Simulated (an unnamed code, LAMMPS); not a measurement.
# An extra electron or hole in a frame of aqueous Na+ and BF4-, 5.0 mol of salt per kg of water from 300 K (78 atoms)

Does an extra electron or hole in a frame of aqueous Na+ and BF4-, 5.0 mol of salt per kg of water from 300 K (78 atoms) stay spread out, or do the atoms trap it?

Main program and level: unnamed code; Kohn-Sham DFT, LDA, PAW (set soft_2), plane waves.

**1. Set-up**

The cell holds 78 atoms: 2 B, 8 F, 22 O, 44 H and 2 Na. Cell: a = 9.294 Å, b = 9.294 Å, c = 9.294 Å, α = 90.0°, β = 90.0°, γ = 90.0°. 22 H2O, 2 Na+, 2 BF4- placed at random, at 1.27 g/cm³; overlaps pushed apart, then 10 ps at 420 K with stiff harmonic cages for PF6 and BF4 with UFF radii; Joung-Cheatham ions (J. Phys. Chem. B 112, 9020 (2008)); SPC/E water (Berendsen, Grigera and Straatsma, J. Phys. Chem. 91, 6269 (1987)). Snapshot after 20 ps at 300 K and fixed volume.

What the set-up can't give: The network of contacts between molecules at the start is that of the classical potential that made the cell, and needn't be the one that DFT or experiment would give. Only the Γ point is sampled, in a cell whose shortest periodic width is 9 Å. The liquid is relaxed first, so the results are those of a frozen frame at zero temperature.

**2. Single point at the start**

A single point comes first, to see the forces before anything moves.

File input.yaml:

```yaml
crystal:
  lattice:
    - [9.29395, 0.0, 0.0]
    - [0.0, 9.29395, 0.0]
    - [0.0, 0.0, 9.29395]
  atoms:
    - { symbol: B, position: [0.48321, 0.5381, 0.86458] }
    - { symbol: F, position: [0.56418, 0.49252, 0.99076] }
    - { symbol: F, position: [0.48174, 0.69163, 0.85084] }
    - { symbol: F, position: [0.34172, 0.48125, 0.87024] }
    - { symbol: F, position: [0.55698, 0.47067, 0.75372] }
    - { symbol: B, position: [0.22999, 0.75782, 0.20369] }
    - { symbol: F, position: [0.0924, 0.73876, 0.14914] }
    - { symbol: F, position: [0.29552, 0.82728, 0.08175] }
    - { symbol: F, position: [0.28735, 0.62472, 0.23083] }
    - { symbol: F, position: [0.25042, 0.86941, 0.31033] }
    - { symbol: O, position: [0.45868, 0.06992, 0.15118] }
    - { symbol: H, position: [0.38228, 0.00027, 0.12135] }
    - { symbol: H, position: [0.41519, 0.16748, 0.16412] }
    - { symbol: O, position: [0.02045, 0.37235, 0.20129] }
    - { symbol: H, position: [0.06225, 0.28245, 0.24309] }
    - { symbol: H, position: [0.91559, 0.35762, 0.18216] }
    - { symbol: O, position: [0.81125, 0.37748, 0.81721] }
    - { symbol: H, position: [0.71321, 0.41406, 0.79217] }
    - { symbol: H, position: [0.81941, 0.27413, 0.78839] }
    - { symbol: O, position: [0.13514, 0.26075, 0.89338] }
    - { symbol: H, position: [0.13158, 0.16284, 0.93784] }
    - { symbol: H, position: [0.09326, 0.25671, 0.79435] }
    - { symbol: O, position: [0.55815, 0.4997, 0.46548] }
    - { symbol: H, position: [0.58636, 0.49274, 0.56908] }
    - { symbol: H, position: [0.45092, 0.49652, 0.45721] }
    - { symbol: O, position: [0.01627, 0.6308, 0.4293] }
    - { symbol: H, position: [0.07071, 0.54151, 0.4546] }
    - { symbol: H, position: [0.97588, 0.62126, 0.33002] }
    - { symbol: O, position: [0.82947, 0.84335, 0.53873] }
    - { symbol: H, position: [0.89225, 0.76474, 0.50057] }
    - { symbol: H, position: [0.72925, 0.83034, 0.50178] }
    - { symbol: O, position: [0.07434, 0.15941, 0.60254] }
    - { symbol: H, position: [0.96865, 0.15986, 0.62267] }
    - { symbol: H, position: [0.11108, 0.05833, 0.606] }
    - { symbol: O, position: [0.35359, 0.34276, 0.19768] }
    - { symbol: H, position: [0.32093, 0.30033, 0.291] }
    - { symbol: H, position: [0.41128, 0.43154, 0.21688] }
    - { symbol: O, position: [0.43821, 0.91034, 0.68035] }
    - { symbol: H, position: [0.44325, 0.99891, 0.74124] }
    - { symbol: H, position: [0.4387, 0.82328, 0.74358] }
    - { symbol: O, position: [0.74051, 0.94154, 0.17938] }
    - { symbol: H, position: [0.63477, 0.94901, 0.19779] }
    - { symbol: H, position: [0.79017, 0.90779, 0.26867] }
    - { symbol: O, position: [0.80791, 0.11916, 0.62795] }
    - { symbol: H, position: [0.78273, 0.15456, 0.52951] }
    - { symbol: H, position: [0.83908, 0.01633, 0.6222] }
    - { symbol: O, position: [0.76314, 0.59307, 0.17005] }
    - { symbol: H, position: [0.67049, 0.56106, 0.12569] }
    - { symbol: H, position: [0.78355, 0.53356, 0.25734] }
    - { symbol: O, position: [0.04667, 0.93143, 0.89118] }
    - { symbol: H, position: [0.04219, 0.9145, 0.78502] }
    - { symbol: H, position: [0.13346, 0.88239, 0.93168] }
    - { symbol: O, position: [0.13271, 0.87176, 0.60488] }
    - { symbol: H, position: [0.2382, 0.86719, 0.58422] }
    - { symbol: H, position: [0.07916, 0.81507, 0.53075] }
    - { symbol: O, position: [0.71502, 0.27978, 0.38752] }
    - { symbol: H, position: [0.65076, 0.36583, 0.39411] }
    - { symbol: H, position: [0.71563, 0.24314, 0.28635] }
    - { symbol: O, position: [0.56762, 0.81684, 0.42871] }
    - { symbol: H, position: [0.53483, 0.83516, 0.52954] }
    - { symbol: H, position: [0.48213, 0.79878, 0.36592] }
    - { symbol: O, position: [0.02989, 0.57652, 0.87542] }
    - { symbol: H, position: [0.94312, 0.51427, 0.86227] }
    - { symbol: H, position: [0.08413, 0.5825, 0.78269] }
    - { symbol: O, position: [0.14359, 0.14419, 0.32927] }
    - { symbol: H, position: [0.09801, 0.14707, 0.4267] }
    - { symbol: H, position: [0.1873, 0.04724, 0.31298] }
    - { symbol: O, position: [0.71958, 0.2526, 0.09949] }
    - { symbol: H, position: [0.68676, 0.32647, 0.02846] }
    - { symbol: H, position: [0.6559, 0.16609, 0.09327] }
    - { symbol: O, position: [0.74153, 0.78596, 0.84054] }
    - { symbol: H, position: [0.64932, 0.73265, 0.8558] }
    - { symbol: H, position: [0.75402, 0.80676, 0.73572] }
    - { symbol: O, position: [0.24198, 0.41635, 0.56172] }
    - { symbol: H, position: [0.27318, 0.42832, 0.66399] }
    - { symbol: H, position: [0.21076, 0.31468, 0.5454] }
    - { symbol: Na, position: [0.88307, 0.7964, 0.03536] }
    - { symbol: Na, position: [0.17764, 0.46064, 0.04894] }
kpoints:
  mp_grid: { grid: [1, 1, 1] }
hamiltonian:
  xc: lda
scf:
  occupations: { method: gaussian, width: 0.025 }
output:
  forces: true
```

Command:

```console
dft run input.yaml --threads 4 --pin off --max-ram 8192MiB --backend cpu --events-out ev --progress --plain --runs-dir out
```

Numbers of over 12 decimals in the logs are rounded to 6 here.

The log of the run:

```text
[...]
Pseudopotentials: kind: paw
Pseudopotential: B, paw, valence charge 3, recommended cutoff 420 eV (normal), B.paw
Pseudopotential: F, paw, valence charge 7, recommended cutoff 420 eV (normal), F.paw
Pseudopotential: O, paw, valence charge 6, recommended cutoff 420 eV (normal), O.paw
Pseudopotential: H, paw, valence charge 1, recommended cutoff 420 eV (normal), H.paw
Pseudopotential: Na, paw, valence charge 9, recommended cutoff 420 eV (normal), Na.paw
[... 3 lines on functional and potentials left out ...]
Crystal: 78 atoms, lattice volume = 802.788 Å³
Basis set: ecut = 420 eV, 15659 PW (Γ)
Bands: 206, of which v1, the nominal top of the filled ones, is band 128 counted from 1 (127 counted from 0)
Symmetry: 1 space group operations
Space group: P1 (ITA 1), of the structure as read, at distance tolerance 9.3e-5 Å
k-points: 1
[... 15 lines on functional and potentials left out ...]
Initial density: superposition of atomic densities (neutral atoms: chi_scale 0, normalization atom), corrected by the library's trained network
Initial wavefunctions: pseudopotential atomic-orbital guess
[...]
SCF iter   1: F=—  HF=-22504.350339 eV  |F-HF|=—  |Δ(HF+E_count)|=         —  Δρ=1.02e-2  dr2=6.00e-1  ethr=1.77e-3  ⟨swp⟩=6.0  Hψ=938  notcnv=0  defer=24
preconditioner: auto → Resta (q_TF=auto, 2.255 Å⁻¹)  ε∞=2.3  [insulator: Δε(μ)=3.852 eV  Ē_g=18.321 eV  σ=0.025 eV  W_gap=1.00  n_scr=170 (ndim 8)  ℏωp=20.7 eV  f_vac=0.265  D(μ)=0.00/eV (n_scr^D=0)  ε∞_Penn≈2.3]
SCF iter   2: F=—  HF=-22504.165609 eV  |F-HF|=—  |Δ(HF+E_count)|=   1.85e-1  Δρ=4.10e-3  dr2=7.81e-2  ethr=2.34e-4  ⟨swp⟩=2.0  Hψ=368  notcnv=0  defer=70
SCF iter   3: F=—  HF=-22504.143086 eV  |F-HF|=—  |Δ(HF+E_count)|=   2.25e-2  Δρ=1.66e-3  dr2=2.18e-2  ethr=3.05e-5  ⟨swp⟩=2.0  Hψ=234  notcnv=0  defer=12
automatic band count: iteration 3 solves 148 bands in place of 206: the levels show a gap, and the empty bands left out lie too high to hold charge; the band table lists the bands solved (type scf.n_extra_bands for more)
SCF iter   4: F=—  HF=-22504.135870 eV  |F-HF|=—  |Δ(HF+E_count)|=   7.22e-3  Δρ=3.81e-4  dr2=1.08e-3  ethr=8.50e-6  ⟨swp⟩=2.0  Hψ=232  notcnv=0  defer=12
SCF iter   5: F=—  HF=-22504.135892 eV  |F-HF|=—  |Δ(HF+E_count)|=   2.22e-5  Δρ=2.36e-4  dr2=3.61e-4  ethr=4.21e-7  ⟨swp⟩=3.0  Hψ=263  notcnv=0  defer=12
SCF iter   6: F=—  HF=-22504.135859 eV  |F-HF|=—  |Δ(HF+E_count)|=   3.36e-5  Δρ=6.29e-5  dr2=2.97e-5  ethr=1.41e-7  ⟨swp⟩=2.0  Hψ=262  notcnv=0  defer=12
SCF iter   7: F=—  HF=-22504.137041 eV  |F-HF|=—  |Δ(HF+E_count)|=   1.18e-3  Δρ=1.54e-5  dr2=1.93e-6  ethr=1.16e-8  ⟨swp⟩=2.0  Hψ=266  notcnv=0  defer=12
SCF iter   8: F=—  HF=-22504.137043 eV  |F-HF|=—  |Δ(HF+E_count)|=   2.38e-6  Δρ=1.21e-5  dr2=8.35e-7  ethr=7.54e-10  ⟨swp⟩=2.0  Hψ=262  notcnv=0  defer=12
SCF iter   9: F=-22504.137044 eV  HF=-22504.137043 eV  |F-HF|=5.73e-8  |Δ(HF+E_count)|=   1.03e-7  Δρ=2.14e-6  dr2=4.28e-8  ethr=3.91e-11  ⟨swp⟩=4.0  Hψ=609  notcnv=0
SCF 1 converged in 9 iterations: F = -22504.137044 eV  dr2 = 4.28e-8
[...]
SCF converged after 9 iterations
Free energy (F): -22504.137044 eV
Harris-Foulkes:  -22504.137043 eV  (|F-HF|=5.73e-8)
Internal energy: -22504.137044 eV  (E = F + TS)
E sigma→0 (E₀):  -22504.137044 eV
Fermi energy:    0.187896 eV
--- Per-component energies (eV) ---
[...]
Σ components = -22504.137044   (vs F -22504.137044, Δ=0.00e0)
--- Forces (eV/Å), atoms counted from 1 ---
  atom   1  B     -0.37915669    -0.96779098     1.25154549
  atom   2  F     -1.15824608     0.97801415    -0.73036606
  atom   3  F     -0.26780558    -1.70942412     0.30869921
  atom   4  F      1.24256279     0.96390614    -0.17382655
[...]
atom  78  Na    -0.26612602    -0.22434392    -0.29148468
  max |Σ_I F_I| component: 1.16e-4 eV/Å
```

It took 6.5 s on 4 threads of Intel Xeon at 2.50GHz (Skylake/Cascade Lake), shared host; peak memory 0.8 GiB; 20 s of CPU time.

The r.m.s. force at the start is 0.56 eV/Å.

**3. Relaxation**

The atoms are relaxed in the fixed cell, aiming at the force tolerance of the input.

File input.yaml:

```yaml
crystal:
  lattice:
    - [9.29395, 0.0, 0.0]
    - [0.0, 9.29395, 0.0]
    - [0.0, 0.0, 9.29395]
  atoms:
    [... the 78 atom lines of step 2 ...]
kpoints:
  mp_grid: { grid: [1, 1, 1] }
hamiltonian:
  xc: lda
scf:
  occupations: { method: gaussian, width: 0.025 }
output:
  forces: true
relax:
  f_tol: 0.06
  max_steps: 150
```

The log of the run:

```text
[...]
Crystal: 78 atoms, lattice volume = 802.788 Å³
Basis set: ecut = 420 eV, 15659 PW (Γ)
Bands: 206, of which v1, the nominal top of the filled ones, is band 128 counted from 1 (127 counted from 0)
Symmetry: 1 space group operations
[...]
k-points: 1
[...]
SCF iter   1: F=—  HF=-22504.350339 eV  |F-HF|=—  |Δ(HF+E_count)|=         —  Δρ=1.02e-2  dr2=6.00e-1  ethr=1.77e-3  ⟨swp⟩=6.0  Hψ=938  notcnv=0  defer=24
[...]
SCF iter   6: F=-22504.137032 eV  HF=-22504.137033 eV  |F-HF|=1.10e-6  |Δ(HF+E_count)|=   2.14e-5  Δρ=6.10e-5  dr2=2.87e-5  ethr=3.52e-8  ⟨swp⟩=3.0  Hψ=656  notcnv=0
SCF 1 converged in 6 iterations: F = -22504.137032 eV  dr2 = 2.87e-5
[...]
relax step   1: F+E_penalty+E_count = -22504.13703237 eV  Δ(F+E_penalty+E_count) = +0.000e0 eV  max|allowed force component| = 1.885e0 eV/Å  Δτ_max = 0.0000 Å  (6 SCF iters, dr2 threshold 9.00e-5 eV, accepted)
[...]
relax step   2: F+E_penalty+E_count = -22506.27769078 eV  Δ(F+E_penalty+E_count) = -2.141e0 eV  max|allowed force component| = 1.101e0 eV/Å  Δτ_max = 0.1981 Å  (6 SCF iters, dr2 threshold 1.00e-4 eV, accepted)
[...]
relax step   3: F+E_penalty+E_count = -22507.21593405 eV  Δ(F+E_penalty+E_count) = -9.382e-1 eV  max|allowed force component| = 8.214e-1 eV/Å  Δτ_max = 0.1955 Å  (6 SCF iters, dr2 threshold 7.58e-5 eV, accepted)
relax step   4: F+E_penalty+E_count = -22507.77738437 eV  Δ(F+E_penalty+E_count) = -5.615e-1 eV  max|allowed force component| = 7.929e-1 eV/Å  Δτ_max = 0.1950 Å  (6 SCF iters, dr2 threshold 1.00e-4 eV, accepted)
relax step   5: F+E_penalty+E_count = -22508.17069078 eV  Δ(F+E_penalty+E_count) = -3.933e-1 eV  max|allowed force component| = 7.728e-1 eV/Å  Δτ_max = 0.1940 Å  (6 SCF iters, dr2 threshold 1.00e-4 eV, accepted)
relax step   6: F+E_penalty+E_count = -22508.52104541 eV  Δ(F+E_penalty+E_count) = -3.504e-1 eV  max|allowed force component| = 8.147e-1 eV/Å  Δτ_max = 0.1951 Å  (6 SCF iters, dr2 threshold 1.00e-4 eV, accepted)
relax step   7: F+E_penalty+E_count = -22508.79603957 eV  Δ(F+E_penalty+E_count) = -2.750e-1 eV  max|allowed force component| = 1.283e0 eV/Å  Δτ_max = 0.1941 Å  (6 SCF iters, dr2 threshold 1.00e-4 eV, accepted)
relax step   8: F+E_penalty+E_count = -22509.01095533 eV  Δ(F+E_penalty+E_count) = -2.149e-1 eV  max|allowed force component| = 8.076e-1 eV/Å  Δτ_max = 0.1922 Å  (6 SCF iters, dr2 threshold 1.00e-4 eV, accepted)
relax step   9: F+E_penalty+E_count = -22509.16881350 eV  Δ(F+E_penalty+E_count) = -1.579e-1 eV  max|allowed force component| = 4.705e-1 eV/Å  Δτ_max = 0.1915 Å  (6 SCF iters, dr2 threshold 1.00e-4 eV, accepted)
relax step  10: F+E_penalty+E_count = -22509.30724727 eV  Δ(F+E_penalty+E_count) = -1.384e-1 eV  max|allowed force component| = 8.688e-1 eV/Å  Δτ_max = 0.1955 Å  (6 SCF iters, dr2 threshold 7.51e-5 eV, accepted)
relax step  11: F+E_penalty+E_count = -22509.47809001 eV  Δ(F+E_penalty+E_count) = -1.708e-1 eV  max|allowed force component| = 7.697e-1 eV/Å  Δτ_max = 0.2000 Å  (6 SCF iters, dr2 threshold 1.00e-4 eV, accepted)
relax step  12: F+E_penalty+E_count = -22509.54674596 eV  Δ(F+E_penalty+E_count) = -6.866e-2 eV  max|allowed force component| = 1.792e0 eV/Å  Δτ_max = 0.1987 Å  (5 SCF iters, dr2 threshold 1.00e-4 eV, accepted)
relax step  13: F+E_penalty+E_count = -22509.72940388 eV  Δ(F+E_penalty+E_count) = -1.827e-1 eV  max|allowed force component| = 1.006e0 eV/Å  Δτ_max = 0.2000 Å  (5 SCF iters, dr2 threshold 1.00e-4 eV, accepted)
relax step  14: F+E_penalty+E_count = -22509.86626666 eV  Δ(F+E_penalty+E_count) = -1.369e-1 eV  max|allowed force component| = 6.128e-1 eV/Å  Δτ_max = 0.1910 Å  (6 SCF iters, dr2 threshold 1.00e-4 eV, accepted)
relax step  15: F+E_penalty+E_count = -22509.94745613 eV  Δ(F+E_penalty+E_count) = -8.119e-2 eV  max|allowed force component| = 1.611e-1 eV/Å  Δτ_max = 0.2000 Å  (6 SCF iters, dr2 threshold 1.00e-4 eV, accepted)
relax step  16: F+E_penalty+E_count = -22509.99721792 eV  Δ(F+E_penalty+E_count) = -4.976e-2 eV  max|allowed force component| = 3.900e-1 eV/Å  Δτ_max = 0.1902 Å  (8 SCF iters, accepted)
relax step  17: F+E_penalty+E_count = -22510.05487290 eV  Δ(F+E_penalty+E_count) = -5.765e-2 eV  max|allowed force component| = 3.115e-1 eV/Å  Δτ_max = 0.1949 Å  (6 SCF iters, dr2 threshold 1.05e-5 eV, accepted)
relax step  18: F+E_penalty+E_count = -22510.11250275 eV  Δ(F+E_penalty+E_count) = -5.763e-2 eV  max|allowed force component| = 1.217e-1 eV/Å  Δτ_max = 0.1919 Å  (5 SCF iters, dr2 threshold 6.19e-5 eV, accepted)
relax step  19: F+E_penalty+E_count = -22510.15563310 eV  Δ(F+E_penalty+E_count) = -4.313e-2 eV  max|allowed force component| = 2.243e-1 eV/Å  Δτ_max = 0.1948 Å  (9 SCF iters, accepted)
relax step  20: F+E_penalty+E_count = -22510.17803447 eV  Δ(F+E_penalty+E_count) = -2.240e-2 eV  max|allowed force component| = 1.986e-1 eV/Å  Δτ_max = 0.2000 Å  (7 SCF iters, dr2 threshold 7.68e-6 eV, accepted)
relax step  21: F+E_penalty+E_count = -22510.19539176 eV  Δ(F+E_penalty+E_count) = -1.736e-2 eV  max|allowed force component| = 2.010e-1 eV/Å  Δτ_max = 0.0719 Å  (5 SCF iters, dr2 threshold 3.09e-5 eV, accepted)
relax step  22: F+E_penalty+E_count = -22510.19911136 eV  Δ(F+E_penalty+E_count) = -3.720e-3 eV  max|allowed force component| = 1.718e-1 eV/Å  Δτ_max = 0.0224 Å  (4 SCF iters, dr2 threshold 3.17e-5 eV, accepted)
relax step  23: F+E_penalty+E_count = -22510.20433982 eV  Δ(F+E_penalty+E_count) = -5.228e-3 eV  max|allowed force component| = 1.346e-1 eV/Å  Δτ_max = 0.0646 Å  (5 SCF iters, dr2 threshold 2.16e-5 eV, accepted)
relax step  24: F+E_penalty+E_count = -22510.20822768 eV  Δ(F+E_penalty+E_count) = -3.888e-3 eV  max|allowed force component| = 4.100e-2 eV/Å  Δτ_max = 0.0318 Å  (5 SCF iters, dr2 threshold 1.11e-5 eV, accepted)
[...]
relax step  25: F+E_penalty+E_count = -22510.20822887 eV  Δ(F+E_penalty+E_count) = -1.183e-6 eV  max|allowed force component| = 4.092e-2 eV/Å  Δτ_max = 0.0000 Å  (4 SCF iters, accepted)
SCF converged after 4 iterations
Free energy (F): -22510.208229 eV
[...]
Internal energy: -22510.208229 eV  (E = F + TS)
E sigma→0 (E₀):  -22510.208229 eV
Fermi energy:    0.249573 eV
[...]
--- Forces (eV/Å), atoms counted from 1 ---
  atom   1  B     -0.01885586     0.02260076     0.01326612
  atom   2  F      0.00150237    -0.00711890     0.00192058
  atom   3  F      0.01188405    -0.00467458    -0.00873349
  atom   4  F     -0.00405771    -0.01754770     0.00077932
  atom   5  F      0.00739982    -0.00383370    -0.01042341
  atom   6  B      0.00849230    -0.01604610     0.00791870
  atom   7  F     -0.00636091     0.00024338     0.00167437
  atom   8  F      0.00206908    -0.00015098    -0.00152811
  atom   9  F     -0.00542506     0.01132200    -0.00406755
  atom  10  F      0.00055298    -0.00043608    -0.00759787
  atom  11  O      0.00205424    -0.01691575    -0.01687670
  atom  12  H     -0.00113167     0.01277039     0.00736288
  atom  13  H     -0.00582080     0.00062497    -0.00434869
  atom  14  O      0.00287659    -0.00444176     0.00069138
[...]
atom  77  Na     0.00106405    -0.00079312     0.00311569
  atom  78  Na     0.00554601     0.02458239     0.00207844
  max |Σ_I F_I| component: 9.46e-5 eV/Å
--- Relaxed structure (25 steps of the walk, 25 accepted, 0 SCFs on fresh bases) ---
  F+E_penalty+E_count = -22510.20822887 eV   max|allowed force component| = 4.092e-2 eV/Å
  atoms:
    - { symbol: B, position: [0.486698, 0.558351, 0.903164] }
    - { symbol: F, position: [0.549150, 0.519831, 1.032480] }
    - { symbol: F, position: [0.531102, 0.699384, 0.865777] }
    - { symbol: F, position: [0.339395, 0.551347, 0.907505] }
[...]
- { symbol: Na, position: [0.159319, 0.400404, -0.014674] }
```

Wall time 2.5 min (4 threads); peak memory 0.8 GiB; 7.2 min of CPU time.

The relaxation converged after 25 steps, 6.07 eV below its start, with a largest force component of 0.041 eV/Å.

[end of part 1 of 5]

[Logs are printed without paths, hosts, clocks, repeated set-up lines and the standing remarks that a program may print on its own settings, such as how far it seeks lower states.]

[Hosts, paths, dates, database ids (printed as entryN), source tags and the programs' standing remarks are cut or masked in the printed files.]
